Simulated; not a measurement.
**Si3N4 (Fd-3m): G0W0 levels on several kinds of atomic data**

Wanted: the error that frozen cores and pseudisation leave in GW for Si3N4 (Fd-3m).

Calculated with an electronic-structure code; G0W0 on PBE, plane waves, several kinds of atomic data.

### 1. The structure

Symmetry: Fd-3m, No. 227, cubic system. Conventional cell: a = 7.787 Å, b = 7.787 Å, c = 7.787 Å, α = 90.00°, β = 90.00°, γ = 90.00°. Si has 6 N at 1.89 Å nearest. Nearest to Si lie 4 N at 1.79 Å. Nearest to N lie 4 Si at 1.79 to 1.89 Å. Farther neighbours and most contacts between anions are not listed.

Structure file:

```cif
data_structure
_symmetry_space_group_name_H-M 'Fd-3m:1'
_symmetry_Int_Tables_number 227
_cell_length_a 7.7874
_cell_length_b 7.7874
_cell_length_c 7.7874
_cell_angle_alpha 90.000
_cell_angle_beta 90.000
_cell_angle_gamma 90.000
_cell_volume 472.26
loop_
_atom_site_label
_atom_site_type_symbol
_atom_site_symmetry_multiplicity
_atom_site_Wyckoff_symbol
_atom_site_fract_x
_atom_site_fract_y
_atom_site_fract_z
_atom_site_occupancy
Si1 Si 16 d 0.37500 0.87500 0.12500 1
Si2 Si 8 a 0.25000 0.25000 0.25000 1
N1 N 32 e 0.36756 0.86756 0.36756 1
```

The cell and positions are those that the Materials Project relaxed with its own functionals (PBE, PBE+U or r2SCAN), kept fixed. This is not the form that Si3N4 usually takes at ambient conditions.

### 2. PAW set soft_1 data

Now the one-shot GW correction: screening in the RPA, then the self-energy of the levels asked for. This step takes PAW set soft_1 files.

This step: G0W0 on PBE, plane waves, PAW; PAW set soft_1.

Contents of input.yaml:

```yaml
crystal:
  lattice:
    - [0.0, 3.893718, 3.893718]
    - [3.893718, 0.0, 3.893718]
    - [3.893718, 3.893718, 0.0]
  atoms:
    - { symbol: Si, position: [0.125, 0.125, 0.625] }
    - { symbol: Si, position: [0.125, 0.625, 0.125] }
    - { symbol: Si, position: [0.625, 0.125, 0.125] }
    - { symbol: Si, position: [0.125, 0.125, 0.125] }
    - { symbol: Si, position: [0.75, 0.75, 0.75] }
    - { symbol: Si, position: [0.5, 0.5, 0.5] }
    - { symbol: "N", position: [0.367563, 0.367563, 0.367563] }
    - { symbol: "N", position: [0.352689, 0.882437, 0.882437] }
    - { symbol: "N", position: [0.882437, 0.882437, 0.352689] }
    - { symbol: "N", position: [0.882437, 0.352689, 0.882437] }
    - { symbol: "N", position: [0.367563, 0.367563, 0.897311] }
    - { symbol: "N", position: [0.367563, 0.897311, 0.367563] }
    - { symbol: "N", position: [0.882437, 0.882437, 0.882437] }
    - { symbol: "N", position: [0.897311, 0.367563, 0.367563] }
kpoints:
  mp_grid: { grid: [2, 2, 2] }
hamiltonian:
  xc: pbe
  pseudopotentials: { kind: paw, paw: { folder: soft_1 } }
scf:
  occupations: { method: fixed }
gw:
  n_empty_bands: 492
  ecut_chi: 150.0
  qp_bands: [v6, c3]
  qp_kpoints: [[0, 0, 0]]
  screening: { model: contour_deformation }
```

Run with:

```console
$ dft run input.yaml --threads 2 --pin off --max-ram 92160MiB --backend cuda --events-out ev --progress --plain --runs-dir out --devices 1 --max-vram 13GiB
```

Numbers of over 12 decimals in the logs are rounded to 6 here.

The program printed:

```text
GPUs: using 1 of 1 available (devices: 1).
Engine: dft, x86_64-unknown-linux-gnu
Pseudopotentials: kind: paw
Pseudopotential: Si, paw, valence charge 4, recommended cutoff 420 eV (normal), soft_1/Si.paw
Pseudopotential: N, paw, valence charge 5, recommended cutoff 420 eV (normal), soft_1/N.paw
Functional definition: PBE
  parameter kappa = 0.804
  parameter beta = 0.066725
  exchange = pbe_x(kappa = kappa, mu = beta*pi^2/3)
  correlation = pbe_c(beta = beta)
device memory: the entry about to start is reckoned to put 1.7 GiB on a device that reports 33.8 GiB free (of which the cap on the GPU budget leaves the run 13.0 GiB)
GPU FFT provider: cuFFT
GPU libraries: cuBLAS 13.8.2, cuFFT 12.4.0, cuSOLVER 12.3.4
Crystal: 14 atoms, lattice volume = 118.066 Å³
Basis set: ecut = 420 eV, 2277 PW (Γ)
Bands: 46, of which v1, the nominal top of the filled ones, is band 32 counted from 1 (31 counted from 0)
Symmetry: 48 space group operations
Space group: Fd-3m (ITA 227), of the structure as read, at distance tolerance 4.9e-5 Å
k-points: 3 of 8
Non-local potential: Si, projectors of the file, l = 0: 2, l = 1: 2, l = 2: 1
Non-local potential: N, projectors of the file, l = 0: 2, l = 1: 2, l = 2: 1
PAW form: soft (Blöchl's): semilocal exchange-correlation on the pseudo side does not see the compensation charge
PAW one-centre angular grid: Si, 110 points (default); XC on 64 Gauss nodes
PAW one-centre angular grid: N, 110 points (default); XC on 64 Gauss nodes
Initial density: superposition of atomic densities (chi_scale 0.1, normalization cell, long waves kept (reshape's long-wave potential 0.00 eV rms))
Initial wavefunctions: pseudopotential atomic-orbital guess
GPU buffer pool allocated for 64000 grid points (all kernels)
GPU transforms: local potential and band sums: pruned to the plane-wave sphere, on 40×40×40
Functional: x = pbe(κ = 0.804, μ = 0.219515), c = pbe(β = 0.066725)
SCF iter   1: F=—  HF=-6907.929516 eV  |F-HF|=—  |Δ(HF+E_count)|=         —  Δρ=1.53e-1  dr2=2.86e1  ethr=3.10e-3  ⟨swp⟩=4.7  Hψ=571  notcnv=0  defer=29
preconditioner: auto → Resta (q_TF=auto, 2.464 Å⁻¹)  ε∞=3.9  [insulator: Δε(μ)=5.373 eV  Ē_g=15.963 eV  n_scr=26 (ndim 8)  ℏωp=27.3 eV  f_vac=0.000  ε∞_Penn≈3.9]
SCF iter   2: F=—  HF=-6899.399720 eV  |F-HF|=—  |Δ(HF+E_count)|=    8.53e0  Δρ=5.13e-2  dr2=2.05e0  ethr=3.10e-3  ⟨swp⟩=4.0  Hψ=367  notcnv=0  defer=30
SCF iter   3: F=—  HF=-6899.108905 eV  |F-HF|=—  |Δ(HF+E_count)|=   2.91e-1  Δρ=2.47e-2  dr2=3.79e-1  ethr=3.10e-3  ⟨swp⟩=3.0  Hψ=186  notcnv=0  defer=34
SCF iter   4: F=—  HF=-6899.107030 eV  |F-HF|=—  |Δ(HF+E_count)|=   1.88e-3  Δρ=1.85e-3  dr2=3.91e-3  ethr=5.93e-4  ⟨swp⟩=2.0  Hψ=127  notcnv=0  defer=34
SCF iter   5: F=—  HF=-6899.110101 eV  |F-HF|=—  |Δ(HF+E_count)|=   3.07e-3  Δρ=6.42e-4  dr2=3.35e-4  ethr=6.11e-6  ⟨swp⟩=2.7  Hψ=215  notcnv=0  defer=34
SCF iter   6: F=—  HF=-6899.110435 eV  |F-HF|=—  |Δ(HF+E_count)|=   3.34e-4  Δρ=8.05e-5  dr2=8.66e-6  ethr=5.24e-7  ⟨swp⟩=2.0  Hψ=220  notcnv=0  defer=34
SCF iter   7: F=—  HF=-6899.110438 eV  |F-HF|=—  |Δ(HF+E_count)|=   3.08e-6  Δρ=1.32e-5  dr2=1.13e-7  ethr=1.35e-8  ⟨swp⟩=2.0  Hψ=213  notcnv=0  defer=28
SCF iter   8: F=-6899.110438 eV  HF=-6899.110438 eV  |F-HF|=4.68e-9  |Δ(HF+E_count)|=   1.35e-7  Δρ=2.23e-6  dr2=4.41e-9  ethr=1.56e-10  ⟨swp⟩=17.0  Hψ=821  notcnv=0
SCF 1 converged in 8 iterations: F = -6899.110438 eV  dr2 = 4.41e-9
[...]
device memory: the entry about to start is reckoned to put 2.2 GiB on a device that reports 33.8 GiB free (of which the cap on the GPU budget leaves the run 13.0 GiB)
NSCF: frozen V_eff on 3 k-points
[...]
device memory: the entry about to start is reckoned to put 3.3 GiB on a device that reports 33.8 GiB free (of which the cap on the GPU budget leaves the run 13.0 GiB)
NSCF: frozen V_eff on 3 k-points
G₀W₀ screening: q 1/3
[... further progress lines ...]
device memory: the entry about to start is reckoned to put 0.7 GiB on a device that reports 33.6 GiB free (of which the cap on the GPU budget leaves the run 13.0 GiB)
NSCF: frozen V_eff on 1 k-points
device memory: the entry about to start is reckoned to put 0.7 GiB on a device that reports 33.7 GiB free (of which the cap on the GPU budget leaves the run 13.0 GiB)
NSCF: frozen V_eff on 1 k-points
SCF converged after 8 iterations
Free energy (F): -6899.110438 eV
Harris-Foulkes:  -6899.110438 eV  (|F-HF|=4.68e-9)
Internal energy: -6899.110438 eV  (E = F + TS)
E sigma→0 (E₀):  -6899.110438 eV
Fermi energy:    10.987221 eV
--- Per-component energies (eV) ---
  E_band       = 274.227904
  E_kinetic    = 1344.792828
  E_local      = -1365.260133  (includes V_loc(G=0)·N_el)
  E_nonlocal   = 397.631507
  E_hartree    = 493.482411
  E_xc         = -831.856947
  E_vxc        = -914.178375  (∫ρ·V_xc dr)
  E_paw        = -4097.066404  (= ΣΔE_a)
  E_vpaw       = -175.729956  (= ΣTr[D̂ρ^β])
  E_aug_tail   = 0.007572  (compensation charges beyond the density's cutoff)
  E_ewald      = -2840.841273
  E_smearing   = -0.000000  (= −TS)
  E_closure    = -0.000000  (closes the sum)
  Σ components = -6899.110438   (vs F -6899.110438, Δ=0.00e0)
--- Band table (eV) ---
  k-point 0: bands = [... 28 lower, 10.8744, 10.9872, 10.9872, 10.9872, 14.3199, 14.3199, 14.3199, 15.8665, ... 10 higher]
  k-point 1: bands = [... 28 lower, 10.5526, 10.5526, 10.6951, 10.6951, 15.9026, 16.7392, 16.7392, 17.2126, ... 10 higher]
  k-point 2: bands = [... 28 lower, 9.9248, 9.9248, 10.6039, 10.6039, 17.6042, 17.6042, 17.9414, 17.9414, ... 10 higher]
--- G₀W₀: contour deformation, 6 samples at zero and on the imaginary axis and 0 off it, 8 q-points, 492 empty bands' worth ---
  eigenvalues of the whole cell's RPA ε∞ on this k-mesh (on a slab, of 1 + 4πα/V) = 6.1294, 6.1294, 6.1294; static W/v taken at q = 0 is 0.163149
  bands read: the sum over 524 bands ends inside a degenerate multiplet in 1 slot, whose members it reads at an even weight; the widest, k=0: bands 523 to 525 (counted from 1) at 2/3 each
    ik  band        ε_KS         Σx   Σc(E_QP)       V_xc       Z   E_QP_lin       E_QP  E_QP is
     0    27     10.8744   -22.3126     3.3384   -18.2072  0.7963    10.1034    10.1074  root
     0    28     10.8744   -22.3126     3.3384   -18.2072  0.7963    10.1034    10.1074  root
     0    29     10.8744   -22.3126     3.3384   -18.2072  0.7963    10.1034    10.1074  root
     0    30     10.9872   -22.6892     3.2452   -18.6949  0.7982    10.2345    10.2382  root
     0    31     10.9872   -22.6892     3.2452   -18.6949  0.7982    10.2345    10.2382  root
     0    32     10.9872   -22.6892     3.2452   -18.6949  0.7982    10.2345    10.2382  root
     0    33     14.3199    -8.3543    -4.4831   -13.3680  0.8317    14.8520    14.8505  root
     0    34     14.3199    -8.3543    -4.4831   -13.3680  0.8317    14.8520    14.8505  root
     0    35     14.3199    -8.3543    -4.4831   -13.3680  0.8317    14.8520    14.8505  root
```

Elapsed: 5.4 s, on 1 × NVIDIA H100 80GB HBM3 (shared by 6 runs) with 2 threads of AMD EPYC 7R13 (Zen 3), shared host; peak memory 1.1 GiB.

Numbers from this step:

| Quantity | Value |
| --- | --- |
| bands summed | 524 |
| RPA ε∞ on this mesh (eigenvalues) | 6.129, 6.129, 6.129 |
| plane waves in the screening matrix | 531 |
| q-points in the mesh | 8 |
| least direct G0W0 gap on the computed points | 4.612 eV |

### 3. Hard PAW data

This step: G0W0 on PBE, plane waves, PAW.

Changes to input.yaml since step 2:

```diff
@@ -24,3 +24,3 @@
   xc: pbe
-  pseudopotentials: { kind: paw, paw: { folder: soft_1 } }
+  pseudopotentials: { kind: paw, source: dft }
 scf:
```

The program printed:

```text
GPUs: using 1 of 1 available (devices: 1).
[...]
GPU FFT provider: cuFFT
GPU libraries: cuBLAS 13.8.2, cuFFT 12.4.0, cuSOLVER 12.3.4
Crystal: 14 atoms, lattice volume = 118.066 Å³
Basis set: ecut = 870 eV, 6855 PW (Γ)
Bands: 46, of which v1, the nominal top of the filled ones, is band 32 counted from 1 (31 counted from 0)
Symmetry: 48 space group operations
[...]
k-points: 3 of 8
[...]
GPU buffer pool allocated for 157464 grid points (all kernels)
[...]
SCF iter   1: F=—  HF=-6907.161287 eV  |F-HF|=—  |Δ(HF+E_count)|=         —  Δρ=1.61e-1  dr2=3.01e1  ethr=3.10e-3  ⟨swp⟩=6.0  Hψ=659  notcnv=0  defer=29
[...]
SCF iter   8: F=-6898.573046 eV  HF=-6898.573046 eV  |F-HF|=4.14e-9  |Δ(HF+E_count)|=   9.86e-8  Δρ=2.28e-6  dr2=4.36e-9  ethr=1.56e-10  ⟨swp⟩=18.7  Hψ=937  notcnv=0
SCF 1 converged in 8 iterations: F = -6898.573046 eV  dr2 = 4.36e-9
[...]
NSCF: frozen V_eff on 3 k-points
[...]
G₀W₀ screening: q 1/3
[... further progress lines ...]
[...]
SCF converged after 8 iterations
Free energy (F): -6898.573046 eV
[...]
Internal energy: -6898.573046 eV  (E = F + TS)
E sigma→0 (E₀):  -6898.573046 eV
Fermi energy:    10.995491 eV
[...]
--- Band table (eV) ---
  k-point 0: bands = [... 28 lower, 10.8839, 10.9955, 10.9955, 10.9955, 14.3198, 14.3198, 14.3198, 15.8744, ... 10 higher]
  k-point 1: bands = [... 28 lower, 10.5607, 10.5607, 10.7047, 10.7047, 15.9078, 16.7468, 16.7468, 17.2126, ... 10 higher]
  k-point 2: bands = [... 28 lower, 9.9325, 9.9325, 10.6132, 10.6132, 17.6137, 17.6137, 17.9469, 17.9469, ... 10 higher]
[...]
0    27     10.8839   -22.2537     3.3216   -18.1799  0.7961    10.1278    10.1317  root
     0    28     10.8839   -22.2537     3.3216   -18.1799  0.7961    10.1278    10.1317  root
     0    29     10.8839   -22.2537     3.3216   -18.1799  0.7961    10.1278    10.1317  root
     0    30     10.9955   -22.6797     3.2321   -18.6893  0.7981    10.2333    10.2371  root
     0    31     10.9955   -22.6797     3.2321   -18.6893  0.7981    10.2333    10.2371  root
     0    32     10.9955   -22.6797     3.2321   -18.6893  0.7981    10.2333    10.2371  root
     0    33     14.3198    -8.2854    -4.4978   -13.3361  0.8314    14.8743    14.8727  root
     0    34     14.3198    -8.2854    -4.4978   -13.3361  0.8314    14.8743    14.8727  root
     0    35     14.3198    -8.2854    -4.4978   -13.3361  0.8314    14.8743    14.8727  root
```

The job ended after 6.3 s (1 × NVIDIA H100 80GB HBM3 (shared by 6 runs) with 2 threads; peak memory 1.4 GiB; 7.2 s of CPU time).

Numbers from this step:

```
bands summed                                 : 524
RPA ε∞ on this mesh (eigenvalues)            : 6.130, 6.130, 6.130
plane waves in the screening matrix          : 531
q-points in the mesh                         : 8
least direct G0W0 gap on the computed points : 4.636 eV
```

### 4. Norm-conserving data

This step: G0W0 on PBE, plane waves, norm-conserving pseudopotentials.

Changes to input.yaml since step 3:

```diff
@@ -24,3 +24,3 @@
   xc: pbe
-  pseudopotentials: { kind: paw, source: dft }
+  pseudopotentials: { kind: nc }
 scf:
```

The program printed:

```text
GPUs: using 1 of 1 available (devices: 1).
[...]
GPU FFT provider: cuFFT
GPU libraries: cuBLAS 13.8.2, cuFFT 12.4.0, cuSOLVER 12.3.4
Crystal: 14 atoms, lattice volume = 118.066 Å³
Basis set: ecut = 1240 eV, 11647 PW (Γ)
Bands: 46, of which v1, the nominal top of the filled ones, is band 32 counted from 1 (31 counted from 0)
Symmetry: 48 space group operations
[...]
k-points: 3 of 8
[...]
0    30     11.0100   -22.6918     3.2403   -18.6919  0.7982    10.2466    10.2504  root
     0    31     11.0100   -22.6918     3.2403   -18.6919  0.7982    10.2466    10.2504  root
     0    32     11.0100   -22.6918     3.2403   -18.6919  0.7982    10.2466    10.2504  root
     0    33     14.3298    -8.3378    -4.4842   -13.3621  0.8317    14.8714    14.8698  root
     0    34     14.3298    -8.3378    -4.4842   -13.3621  0.8317    14.8714    14.8698  root
     0    35     14.3298    -8.3378    -4.4842   -13.3621  0.8317    14.8714    14.8698  root
[key lines of the parts left out:]
SCF converged after 8 iterations
Free energy (F): -3059.183479 eV
Fermi energy:    11.009969 eV
```

Elapsed: 9.2 s, on 1 × NVIDIA H100 80GB HBM3 (shared by 6 runs) with 2 threads; peak memory 1.5 GiB; 7.8 s of CPU time.

This step gave:

```
bands summed                                 : 524
RPA ε∞ on this mesh (eigenvalues)            : 6.139, 6.139, 6.139
plane waves in the screening matrix          : 531
least direct G0W0 gap on the computed points : 4.619 eV
```

### 5. All-electron data

This step: G0W0 on PBE, plane waves, all-electron datasets made for the crystal.

Changes to input.yaml since step 4:

```diff
@@ -24,3 +24,3 @@
   xc: pbe
-  pseudopotentials: { kind: nc }
+  pseudopotentials: { kind: all_electron }
 scf:
```

The program printed:

```text
GPUs: using 1 of 1 available (devices: 1).
[...]
GPU FFT provider: cuFFT
GPU libraries: cuBLAS 13.8.2, cuFFT 12.4.0, cuSOLVER 12.3.4
Crystal: 14 atoms, lattice volume = 118.066 Å³
Basis set: ecut = 2640 eV, 36325 PW (Γ), exchange–correlation on 192×192×192 points (8 copies of the dense FFT grid, shifted against one another)
Bands: 84, of which v1, the nominal top of the filled ones, is band 70 counted from 1 (69 counted from 0)
[...]
0    68     12.6649   -22.6956     3.2264   -18.6970  0.7995    11.8889    11.8928  root
     0    69     12.6649   -22.6956     3.2264   -18.6970  0.7995    11.8889    11.8928  root
     0    70     12.6649   -22.6956     3.2264   -18.6970  0.7995    11.8889    11.8928  root
     0    71     15.9934    -8.3181    -4.5650   -13.3372  0.8331    16.4487    16.4476  root
     0    72     15.9934    -8.3181    -4.5650   -13.3372  0.8331    16.4487    16.4476  root
     0    73     15.9934    -8.3181    -4.5650   -13.3372  0.8331    16.4487    16.4476  root
[key lines of the parts left out:]
SCF converged after 8 iterations
Free energy (F): -59286.869147 eV
Fermi energy:    12.664940 eV
```

Elapsed: 18 s, on 1 × NVIDIA H100 80GB HBM3 (shared by 6 runs) with 2 threads; peak memory 3 GiB.

Numbers from this step:

| Property | Result |
| --- | --- |
| bands summed | 562 |
| RPA ε∞ on this mesh (eigenvalues) | 6.162, 6.162, 6.162 |
| plane waves in the screening matrix | 531 |
| least direct G0W0 gap on the computed points | 4.555 eV |

### 6. The levels at Γ

PBE levels at Γ, in eV from the top filled level at Γ, which need not be the valence top:

```csv
band,PAW set soft_1,hard PAW,norm-conserving,all-electron
v6,-0.113,-0.112,-0.119,-0.117
v5,-0.113,-0.112,-0.119,-0.117
v4,-0.113,-0.112,-0.119,-0.117
v3,0.000,0.000,0.000,0.000
v2,0.000,0.000,0.000,0.000
v1,0.000,0.000,0.000,0.000
c1,3.333,3.324,3.320,3.329
c2,3.333,3.324,3.320,3.329
c3,3.333,3.324,3.320,3.329
```

G0W0 levels at Γ, in eV from the top filled level at Γ, which need not be the valence top:

```csv
band,PAW set soft_1,hard PAW,norm-conserving,all-electron
v6,-0.131,-0.105,-0.137,-0.134
v5,-0.131,-0.105,-0.137,-0.134
v4,-0.131,-0.105,-0.137,-0.134
v3,0.000,0.000,0.000,0.000
v2,0.000,0.000,0.000,0.000
v1,0.000,0.000,0.000,0.000
c1,4.612,4.636,4.619,4.555
c2,4.612,4.636,4.619,4.555
c3,4.612,4.636,4.619,4.555
```

Times are wall times on 1 × NVIDIA H100 80GB HBM3 (shared by 6 runs) with 2 threads of AMD EPYC 7R13 (Zen 3), shared host, good to a factor of about two.

```csv
data,cutoff (eV),plane waves,electrons,time,host memory (GiB)
PAW set soft_1,420,2277,64.0,5.4 s,1.1
hard PAW,870,6855,64.0,6.3 s,1.4
norm-conserving,1240,11647,64.0,9.2 s,1.5
all-electron,2640,36325,140.0,18 s,3.0
```

### 7. What came out

* PAW set soft_1: direct gap at Γ 4.61 eV (start 3.33 eV)
* hard PAW: direct gap at Γ 4.64 eV (start 3.32 eV)
* norm-conserving: direct gap at Γ 4.62 eV (start 3.32 eV)
* all-electron: direct gap at Γ 4.55 eV (start 3.33 eV)
* settings: 2×2×2 mesh, 492 empty bands, screening to 150 eV

What this shows: Against the all-electron run, the direct G0W0 gap at Γ differs by +0.06 eV (PAW set soft_1), +0.08 eV (hard PAW) and +0.06 eV (norm-conserving), and the starting gap by +0.004, −0.004 and −0.01 eV. The largest difference in any level is +0.08 eV, for c1 on hard PAW data. All runs share mesh, empty bands and screening cutoff, which are modest; harder data converge more slowly in bands, so part of the differences is basis error.

[Paths, hosts, dates, memory and timing lines, banners, echoed tables and standing remarks are left out of the program output.]

[Logs are printed without paths, hosts, clocks, repeated set-up lines and the standing remarks that a program may print on its own settings, such as how far it seeks lower states.]

[Runs of the session that timed out or met a known fault of the program may be left out.]

[Cells called generated may have been cut or substituted from an entry of the Crystallography Open Database or the Materials Project.]

[Hosts, paths, dates, database ids (printed as entryN), source tags and the programs' standing remarks are cut or masked in the printed files.]
